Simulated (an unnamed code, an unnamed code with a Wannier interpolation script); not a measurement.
# G0W0 band structure of PbI2 (P6_3mc), part 2 of 2

Aim: the G0W0 bands of PbI2 (P6_3mc) along the symmetry lines, with the gap off the mesh.

unnamed code; LDA, Wannier functions and G0W0, plane waves, PAW. Known limits of the many-body steps: not at the basis limit; no spin-orbit coupling.

So far. Step 2 (LDA bands): The gap is direct, at Γ. Step 3 (Wannier functions (I:5p Pb:6p) on 12×12×4): Near the gap the model misses directly solved bands by 0.0 meV r.m.s. and by 0 meV at most in the window tested. This tests the starting bands, not the corrections carried with them.

## (4) G0W0 at every point of the mesh: 6×6×2 mesh, 1047 empty bands, screening to 150 eV

G0W0 replaces the xc potential by the self-energy, built once from these orbitals. Only a window of levels is corrected, while the sums run over the empty bands that the input names.

This step: G0W0 on LDA, plane waves, PAW.

Input file input.yaml:

```yaml
crystal:
  lattice:
    - [4.557, 0.0, 0.0]
    - [-2.2785, 3.946477765, 0.0]
    - [0.0, 0.0, 13.958]
  atoms:
    - { symbol: Pb, position: [0.3333333333, 0.6666666667, 0.0] }
    - { symbol: Pb, position: [0.6666666667, 0.3333333333, 0.5] }
    - { symbol: I, position: [0.3333333333, 0.6666666667, 0.367] }
    - { symbol: I, position: [0.6666666667, 0.3333333333, 0.867] }
    - { symbol: I, position: [0.0, 0.0, 0.633] }
    - { symbol: I, position: [0.0, 0.0, 0.133] }
kpoints:
  mp_grid: { grid: [6, 6, 2] }
hamiltonian:
  xc: lda
scf:
  occupations: { method: fixed }
gw:
  n_empty_bands: 1047
  ecut_chi: 150.0
  qp_bands: [v12, c6]
  screening: { model: contour_deformation }
```

Launch:

```sh
dft run input.yaml --threads 3 --pin off --max-ram 92160MiB --backend cuda --events-out ev --progress --plain --runs-dir out --devices 1 --max-vram 13GiB  # rebuilt from the run's record
```

Numbers of over 12 decimals in the logs are rounded to 6 here.

The log of the run:

```text
GPUs: using 1 of 1 available (devices: 1).
[...]
GPU FFT provider: cuFFT
GPU libraries: cuBLAS 13.8.2, cuFFT 12.4.0, cuSOLVER 12.3.4
Crystal: 6 atoms, lattice volume = 251.022 Å³
Basis set: ecut = 420 eV, 4937 PW (Γ)
Bands: 58, of which v1, the nominal top of the filled ones, is band 48 counted from 1 (47 counted from 0)
Symmetry: 12 space group operations
[...]
k-points: 14 of 72
[...]
GPU buffer pool allocated for 98304 grid points (all kernels)
[...]
SCF iter   1: F=—  HF=-52631.618326 eV  |F-HF|=—  |Δ(HF+E_count)|=         —  Δρ=4.04e-3  dr2=3.33e-2  ethr=1.77e-3  ⟨swp⟩=5.0  Hψ=2776  notcnv=0  defer=106
[...]
SCF iter   7: F=-52631.606971 eV  HF=-52631.606971 eV  |F-HF|=1.08e-8  |Δ(HF+E_count)|=   9.20e-8  Δρ=2.34e-6  dr2=3.31e-8  ethr=1.04e-10  ⟨swp⟩=15.6  Hψ=3884  notcnv=0
SCF 1 converged in 7 iterations: F = -52631.606971 eV  dr2 = 3.31e-8
[...]
G₀W₀ screening: q 1/14
[... further progress lines ...]
SCF converged after 7 iterations
Free energy (F): -52631.606971 eV
[...]
Internal energy: -52631.606971 eV  (E = F + TS)
E sigma→0 (E₀):  -52631.606971 eV
Fermi energy:    4.856360 eV
[...]
--- Band table (eV; the first three rows and the last of 14) ---
  k-point 0: bands = [... 44 lower, 4.1120, 4.1157, 4.1157, 4.8564, 6.8877, 7.1381, 7.9427, 7.9427, ... 6 higher]
  k-point 1: bands = [... 44 lower, 4.0476, 4.0476, 4.5634, 4.5634, 7.0138, 7.0138, 7.9916, 7.9916, ... 6 higher]
  k-point 2: bands = [... 44 lower, 4.1730, 4.2325, 4.5185, 4.6826, 7.3646, 7.6644, 8.0634, 8.1708, ... 6 higher]
  k-point 13: bands = [... 44 lower, 3.6816, 3.6816, 4.4486, 4.4486, 8.4663, 8.4663, 8.5255, 8.5255, ... 6 higher]
--- G₀W₀: contour deformation, 7 samples at zero and on the imaginary axis and 3 off it, 72 q-points, 1047 empty bands' worth ---
  eigenvalues of the whole cell's RPA ε∞ on this k-mesh (on a slab, of 1 + 4πα/V) = 4.9072, 6.6087, 6.6087; static W/v taken at q = 0 is 0.164192
  bands read: the sum over 1095 bands ends inside a degenerate multiplet in 7 slots, whose members it reads at an even weight; the widest, k=1: bands 1095 to 1098 (counted from 1) at 1/4 each
    ik  band        ε_KS         Σx   Σc(E_QP)       V_xc       Z   E_QP_lin       E_QP  E_QP is
     0    37      2.9028   -16.3009     2.3221   -13.2806  0.7144     2.1861     2.2046  root
     0    38      3.5937   -16.2419     1.4009   -14.2179  0.7476     2.9614     2.9707  root
     0    39      3.6839   -17.0586     1.9029   -14.4583  0.7369     2.9741     2.9865  root
     0    40      3.6839   -17.0586     1.9029   -14.4583  0.7369     2.9741     2.9865  root
     0    41      3.8455   -17.0935     1.8056   -14.6010  0.7408     3.1473     3.1586  root
     0    42      3.8455   -17.0935     1.8056   -14.6010  0.7408     3.1473     3.1586  root
     0    43      3.9266   -17.3498     1.8039   -14.8220  0.7434     3.1908     3.2028  root
     0    44      3.9266   -17.3498     1.8039   -14.8220  0.7434     3.1908     3.2028  root
     0    45      4.1120   -17.2162     1.6790   -14.8826  0.7440     3.4479     3.4575  root
     0    46      4.1157   -17.4613     1.7150   -15.0299  0.7470     3.3882     3.3993  root
     0    47      4.1157   -17.4613     1.7150   -15.0299  0.7470     3.3882     3.3993  root
     0    48      4.8564   -17.2910     0.9852   -15.7101  0.7636     4.2549     4.2607  root
     0    49      6.8877    -7.5313    -3.5408   -11.5434  0.7952     7.3620     7.3590  root
     0    50      7.1381    -7.6717    -3.5106   -11.6171  0.7906     7.5755     7.5729  root
[...]
13    50      8.4663    -8.7450    -3.7397   -12.9686  0.7753     8.9543     8.9502  root
    13    51      8.5255    -8.9315    -3.7804   -13.2094  0.7733     9.0274     9.0230  root
    13    52      8.5255    -8.9315    -3.7804   -13.2094  0.7733     9.0274     9.0230  root
    13    53      9.1210    -9.4546    -3.9881   -13.9847  0.7597     9.6698     9.6630  root
    13    54      9.1210    -9.4546    -3.9881   -13.9847  0.7597     9.6698     9.6630  root
```

Elapsed: 3.8 min, on 1 × NVIDIA H100 80GB HBM3 (shared by 6 runs) with 3 threads of AMD EPYC 7R13 (Zen 3), shared host; peak memory 3.6 GiB.

This step gave:

* bands summed: 1095
* RPA ε∞ on this mesh (eigenvalues): 4.907, 6.609, 6.609
* plane waves in the screening matrix: 1065
* q-points in the mesh: 72
* G0W0 gap on the mesh: 3.098 eV
* k of the valence top: 0, 0, 0
* k of the conduction bottom: 0, 0, 0
* starting gap on the mesh: 2.031 eV
* Z at the valence top: 0.7636
* Z at the conduction bottom: 0.7952
* least direct G0W0 gap on the computed points: 3.098 eV

The gap on the mesh goes from 2.03 eV to 3.10 eV, a correction of +1.07 eV. Between the two edge states, bare exchange in place of the xc potential would open the gap by 5.59 eV, and correlation takes back 4.53 eV.

## (5) Interpolating the corrections

A script adds the corrections, carried to the Wannier functions and back, to the LDA levels, along the path and on a 13×13×4 mesh.

```
G0W0 gap over the zone     : 3.098 eV
valence top at             : Γ
conduction bottom at       : Γ
starting gap over the zone : 2.031 eV
least direct G0W0 gap      : 3.098 eV
G0W0 gap on the mesh       : 3.098 eV
valence width, start       : 3.338 eV
valence width, G0W0        : 3.360 eV
gap by a rigid shift       : 3.098 eV
```

Levels solved directly plus the interpolated quasiparticle correction. Limits: finite bands, cutoff and mesh; no spin-orbit coupling. The quasiparticle bands at the labelled points (eV, zero at the valence-band top of each set):

```
    point  band 45  band 46  band 47  band 48  band 49
        Γ    -0.86    -0.86    -0.80     0.00     3.10
  halfway    -0.86    -0.82    -0.58    -0.20     3.57
        M    -1.11    -1.00    -0.90    -0.74     3.75
  halfway    -1.08    -1.00    -0.54    -0.51     4.34
        K    -1.51    -0.89    -0.31    -0.31     4.28
  halfway    -1.17    -0.83    -0.49    -0.17     4.21
        Γ    -0.86    -0.86    -0.80     0.00     3.10
  halfway    -0.88    -0.88    -0.60    -0.08     3.13
        A    -0.93    -0.93    -0.30    -0.30     3.20
  halfway    -0.97    -0.97    -0.44    -0.44     3.89
        L    -1.08    -1.08    -0.65    -0.65     3.90
  halfway    -1.20    -1.20    -0.44    -0.44     4.33
        H    -1.30    -1.30    -0.45    -0.45     4.71
  halfway    -0.85    -0.85    -0.33    -0.33     4.12
        A    -0.93    -0.93    -0.30    -0.30     3.20
jump to L    -1.08    -1.08    -0.65    -0.65     3.90
  halfway    -1.22    -0.95    -0.88    -0.62     3.78
        M    -1.11    -1.00    -0.90    -0.74     3.75
jump to H    -1.30    -1.30    -0.45    -0.45     4.71
  halfway    -1.41    -1.01    -0.38    -0.38     4.42
        K    -1.51    -0.89    -0.31    -0.31     4.28
```

The same for LDA:

```
point  band 45  band 46  band 47  band 48  band 49
    Γ    -0.74    -0.74    -0.74     0.00     2.03
    M    -1.05    -0.90    -0.77    -0.68     2.70
    K    -1.38    -0.77    -0.27    -0.27     3.19
    Γ    -0.74    -0.74    -0.74     0.00     2.03
    A    -0.81    -0.81    -0.29    -0.29     2.16
    L    -0.95    -0.95    -0.58    -0.58     2.85
    H    -1.17    -1.17    -0.41    -0.41     3.61
    A    -0.81    -0.81    -0.29    -0.29     2.16
    L    -0.95    -0.95    -0.58    -0.58     2.85
    M    -1.05    -0.90    -0.77    -0.68     2.70
    H    -1.17    -1.17    -0.41    -0.41     3.61
    K    -1.38    -0.77    -0.27    -0.27     3.19
```

Wannier model on a dense mesh, Gaussian width 0.15 eV. Limits: finite bands, cutoff and mesh; no spin-orbit coupling. The density of states by energy, zero at the valence-band top of each set; read off at these points; values in states/eV/cell:

```
energy (eV)     G0W0     LDA
      -4.00        0       0
      -3.70  0.00134  5.3e-4
      -3.40     1.12   0.720
      -3.20     5.01    4.05
      -3.10     6.06    5.54
      -2.90     4.89    4.99
      -2.60     6.21    5.32
      -2.30     8.86    7.95
      -2.20     9.47    8.70
      -2.00     8.02    9.03
      -1.80     6.25    6.42
      -1.50     9.58    7.95
      -1.20     10.4    9.27
      -1.10     11.5    10.2
      -0.90     9.68    12.0
      -0.60     6.15    6.83
      -0.40     7.55    8.37
      -0.10     2.01    2.66
       0.00    0.573   0.783
       0.20   0.0111  0.0130
       0.50        0       0
       0.70        0       0
       1.00        0       0
       1.30        0       0
       1.60        0       0
       1.90        0  0.0133
       2.10        0   0.138
       2.40        0   0.743
       2.70   1.7e-5    2.93
       3.00   0.0252    5.44
       3.30    0.452    7.30
       3.50    0.886    8.65
       3.80     3.20    8.44
       4.10     5.61    7.42
```

Corrections by starting level (eV, on the run's own energy scale, so only their differences matter):

```
start  correction
-3.34       −0.62
-2.82       −0.65
-2.42       −0.66
-2.10       −0.69
-1.62       −0.68
-1.38       −0.72
-1.12       −0.70
-0.95       −0.73
-0.77       −0.72
-0.54       −0.65
-0.23       −0.62
 2.03       +0.47
 2.88       +0.46
 3.21       +0.48
 3.59       +0.51
 3.88       +0.52
 4.26       +0.54
```

## (6) LDA+SOC bands, for comparison

The many-body steps leave out spin-orbit coupling, so its effect is taken from a two-component run, with twice the bands.

This step: DFT, LDA with spin-orbit coupling, plane waves, PAW.

input.yaml, the sections that differ from step 4:

```yaml
kpoints:
  mp_grid: { grid: [6, 6, 2] }
  band_path:
    path:
      - [[0.0, 0.0, 0.0], [0.5, 0.0, 0.0], [0.33333333, 0.33333333, 0.0], [0.0, 0.0, 0.0], [0.0, 0.0, 0.5], [0.5, 0.0, 0.5], [0.33333333, 0.33333333, 0.5], [0.0, 0.0, 0.5]]
      - [[0.5, 0.0, 0.5], [0.5, 0.0, 0.0]]
      - [[0.33333333, 0.33333333, 0.5], [0.33333333, 0.33333333, 0.0]]
    npoints: 10
scf:
  occupations: { method: fermi_dirac, width: 0.02 }
  n_extra_bands: 12
magnetization:
  noncollinear: true
  spin_orbit: true
output:
  eigenvalues: true
# crystal, hamiltonian: as in step 4
# gw: removed
```

The log of the run:

```text
[...]
GPUs: using 1 of 1 available (devices: 1).
[...]
non-collinear run that drives no moment, with spin-orbit: no starting moment large enough to seed its density (crystal.atoms[].spin), no starting occupations that ask for one, no magnetisation constraint and no magnetic field, so the semilocal B_xc is pinned to zero
[...]
GPU FFT provider: cuFFT
GPU libraries: cuBLAS 13.8.2, cuFFT 12.4.0, cuSOLVER 12.3.4
Crystal: 6 atoms, lattice volume = 251.022 Å³
Basis set: ecut = 420 eV, 4937 PW (Γ)
Bands: 108, of which v1, the nominal top of the filled ones, is band 96 counted from 1 (95 counted from 0)
Symmetry: 12 space group operations + 12 with time reversal
[...]
k-points: 14 of 72
Projection manifold: j_resolved (fully-relativistic pseudo-atomic orbitals)
[...]
GPU buffer pool allocated for 98304 grid points (all kernels)
[...]
SCF iter   1: F=—  HF=-52716.824271 eV  |F-HF|=—  |Δ(HF+E_count)|=         —  Δρ=1.24e-2  dr2=7.39e-1  dr2_m=0.00e0 (ungated)  ethr=3.10e-3  |M|=0.00e0 ∫|m|=0.00e0 μB  |m|>n=0.0e0 m-floor=0.0e0 τ_xc=0.0e0  β_m=0.30  ⟨swp⟩=7.1  Hψ=7589  notcnv=0
[...]
spin=Noncollinear: Resta preconditioning applied to the charge; magnetization (m_x, m_y, m_z) channels mix plain (no charge-response kernel on spin).
SCF iter   2: F=—  HF=-52716.689206 eV  |F-HF|=—  |Δ(HF+E_count)|=   1.35e-1  Δρ=8.03e-3  dr2=2.30e-1  dr2_m=0.00e0 (ungated)  ethr=7.70e-4  |M|=0.00e0 ∫|m|=0.00e0 μB  |m|>n=0.0e0 m-floor=0.0e0 τ_xc=0.0e0  β_m=0.50  ⟨swp⟩=3.0  Hψ=1904  notcnv=0  defer=112
[...]
SCF iter   9: F=-52716.655834 eV  HF=-52716.655834 eV  |F-HF|=2.09e-9  |Δ(HF+E_count)|=   7.39e-9  Δρ=1.22e-6  dr2=5.11e-9  dr2_m=0.00e0 (ungated)  ethr=1.04e-10  |M|=0.00e0 ∫|m|=0.00e0 μB  |m|>n=0.0e0 m-floor=0.0e0 τ_xc=0.0e0  ⟨swp⟩=2.0  Hψ=2912  notcnv=0
SCF 1 converged in 9 iterations: F = -52716.655834 eV  dr2 = 5.11e-9
[...]
SCF converged after 9 iterations
Magnetization: |M| = 0.0000 μB,  M = (+0.0000, +0.0000, +0.0000) μB
Absolute magnetization: 0.0000 μB (∫|m|)
  site 0: m = (+0.0000, +0.0000, +0.0000) μB, |m| = 0.0000 μB  (R = 1.33 Å)
  site 1: m = (+0.0000, +0.0000, +0.0000) μB, |m| = 0.0000 μB  (R = 1.33 Å)
  site 2: m = (+0.0000, +0.0000, +0.0000) μB, |m| = 0.0000 μB  (R = 1.33 Å)
  site 3: m = (+0.0000, +0.0000, +0.0000) μB, |m| = 0.0000 μB  (R = 1.33 Å)
  site 4: m = (+0.0000, +0.0000, +0.0000) μB, |m| = 0.0000 μB  (R = 1.33 Å)
  site 5: m = (+0.0000, +0.0000, +0.0000) μB, |m| = 0.0000 μB  (R = 1.33 Å)
Free energy (F): -52716.655834 eV
[...]
Internal energy: -52716.655834 eV  (E = F + TS)
E sigma→0 (E₀):  -52716.655834 eV
Fermi energy:    5.650078 eV
[...]
--- Band table (eV; the first three rows and the last of 14) ---
  k-point 0: bands = [... 92 lower, 4.4273, 4.4273, 5.0160, 5.0160, 6.2847, 6.2847, 6.4487, 6.4487, ... 8 higher]
  k-point 1: bands = [... 92 lower, 4.7578, 4.7578, 4.7578, 4.7578, 6.3717, 6.3717, 6.3717, 6.3717, ... 8 higher]
  k-point 2: bands = [... 92 lower, 4.6553, 4.6797, 4.7872, 4.8279, 6.7466, 6.7803, 6.9888, 7.0490, ... 8 higher]
  k-point 13: bands = [... 92 lower, 4.5090, 4.5090, 4.5132, 4.5132, 7.8494, 7.8494, 7.8732, 7.8732, ... 8 higher]
```

Run time: 9.4 s. Hardware: 1 × NVIDIA H100 80GB HBM3 (shared by 6 runs) with 3 threads; peak memory 2.7 GiB.

This step gave:

```
filled bands         : 96
gap                  : 1.269 eV
valence top at       : Γ
conduction bottom at : Γ
least direct gap     : 1.269 eV
```

The gap stands −0.76 eV against LDA.

Electronic bands along the path, in eV, zero at the top of the highest nominally filled band:

```
    point  band 93  band 94  band 95  band 96  band 97  band 98  band 99  band 100
        Γ    -0.59    -0.59     0.00     0.00     1.27     1.27     1.43      1.43
  halfway    -0.47    -0.46    -0.26    -0.20     1.90     1.95     2.25      2.36
        M    -0.79    -0.79    -0.61    -0.61     2.21     2.21     2.49      2.49
  halfway    -0.64    -0.59    -0.54    -0.43     2.52     2.64     2.64      2.75
        K    -0.56    -0.39    -0.39    -0.19     2.54     2.68     2.68      3.04
  halfway    -0.56    -0.50    -0.27    -0.18     2.21     2.26     2.47      2.51
        Γ    -0.59    -0.59     0.00     0.00     1.27     1.27     1.43      1.43
  halfway    -0.49    -0.49    -0.07    -0.07     1.30     1.30     1.41      1.41
        A    -0.26    -0.26    -0.26    -0.26     1.36     1.36     1.36      1.36
  halfway    -0.44    -0.44    -0.43    -0.43     2.14     2.14     2.16      2.16
        L    -0.57    -0.57    -0.57    -0.57     2.32     2.32     2.32      2.32
  halfway    -0.54    -0.54    -0.43    -0.43     2.50     2.50     2.77      2.77
        H    -0.51    -0.51    -0.50    -0.50     2.83     2.83     2.86      2.86
  halfway    -0.41    -0.41    -0.34    -0.34     2.15     2.15     2.54      2.54
        A    -0.26    -0.26    -0.26    -0.26     1.36     1.36     1.36      1.36
jump to L    -0.57    -0.57    -0.57    -0.57     2.32     2.32     2.32      2.32
  halfway    -0.74    -0.74    -0.54    -0.54     2.23     2.23     2.43      2.43
        M    -0.79    -0.79    -0.61    -0.61     2.21     2.21     2.49      2.49
jump to H    -0.51    -0.51    -0.50    -0.50     2.83     2.83     2.86      2.86
  halfway    -0.58    -0.45    -0.45    -0.30     2.64     2.76     2.76      2.99
        K    -0.56    -0.39    -0.39    -0.19     2.54     2.68     2.68      3.04
```

## (7) Summary of results

```yaml
lda_gap: 2.03 eV
g0w0_gap_over_the_zone: 3.10 eV, direct
least_direct_g0w0_gap_in_the_model: 3.10 eV
with_the_spin_orbit_change: 2.34 eV
gw_settings: 6×6×2 mesh, 1047 empty bands, screening to 150 eV
known_limits: not at the basis limit; no spin-orbit coupling
```

What this shows: The Wannier model follows the LDA bands to under 1 meV r.m.s. near the gap. The G0W0 gap over the zone is 3.10 eV, direct, from Γ to Γ; on the mesh alone it is 3.10 eV, nearly the same. The valence width in the model goes from 3.34 eV to 3.36 eV. LDA+SOC gives a gap of 1.27 eV on the same path, a spin-orbit change of −0.76 eV that would bring the G0W0 gap to 2.34 eV. Bands and cutoff are finite, so the gap is not at the basis limit. The miss can reach some tenths of an eV and take either sign; the mesh is an error of its own. Above the frozen window of the model the interpolated levels need not meet the computed ones, even at points of the mesh. Where an edge is built on 6p states of lead, bismuth or thallium, scalar-relativistic gaps usually stand too wide, by a few tenths to over one eV.

[Paths, hosts, dates, memory and timing lines, banners, echoed tables and standing remarks are left out of the program output.]

[Logs are printed without paths, hosts, clocks, repeated set-up lines and the standing remarks that a program may print on its own settings, such as how far it seeks lower states.]

[Runs of the session that timed out or met a known fault of the program may be left out.]

[Hosts, paths, dates, database ids (printed as entryN), source tags and the programs' standing remarks are cut or masked in the printed files.]
